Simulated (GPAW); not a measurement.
HfS2 (P-3m1), treated twice.

```xyz
3
Lattice="3.6397 0.0000 0.0000 -1.8198 3.1520 0.0000 0.0000 0.0000 6.0556" Properties=species:S:1:pos:R:3 pbc="T T T"
Hf    0.0000    0.0000    0.0000
S     1.8198    1.0507    4.6262
S     0.0000    2.1014    1.4294
```

The cell and positions are those that the Materials Project relaxed with its own functionals (PBE, PBE+U or r2SCAN), kept fixed. Spin-orbit coupling is left out unless a run names it.

The first (GPAW, G0W0 on PBE, PAW, 6×6×4 mesh, 157 bands, screening to 100 eV, Godby-Needs plasmon pole) moved the gap on the mesh from 1.23 eV to 2.18 eV.

**Question.** What gap does the second give (GPAW, G0W0 with rALDA vertex on PBE, PAW, 6×6×4 mesh, 73 bands, screening to 60 eV, Godby-Needs plasmon pole)?

2.14 eV, that is −0.04 eV from the first. 

These stock PAW sets were not made for GW; the filled d or f shell of Hf lies in the frozen core, which bears on start and correction.

In the G0W0 with rALDA vertex run levels were corrected at 3 k points alone, so a gap called «on the mesh» is the least over those, and an edge elsewhere would be missed.

Wall times in the study that this comes from, which may hold more runs than are used here (GPAW, PBE, HfS2, 3 atoms, k-mesh 6×6×4, cutoff 450 eV), all on 4 MPI ranks of Arm Neoverse V2, shared host:

| run | bands | screening cutoff | frequencies | wall time |
| --- | --- | --- | --- | --- |
| states at fixed density | 167 | – | – | 23 s |
| GW | 157 | 100 eV | plasmon pole | 8.4 min |
| GW | 73 | 60 eV | plasmon pole | 1.9 min |

Each time is that of one step. Some steps read the files of earlier runs, which need not all be listed here.

[Paths, hosts, dates, memory and timing lines, banners, echoed tables and standing remarks are left out of the program output.]

[Logs are printed without paths, hosts, clocks, repeated set-up lines and the standing remarks that a program may print on its own settings, such as how far it seeks lower states.]

[Runs of the session that timed out or met a known fault of the program may be left out.]

[Hosts, paths, dates, database ids (printed as entryN), source tags and the programs' standing remarks are cut or masked in the printed files.]
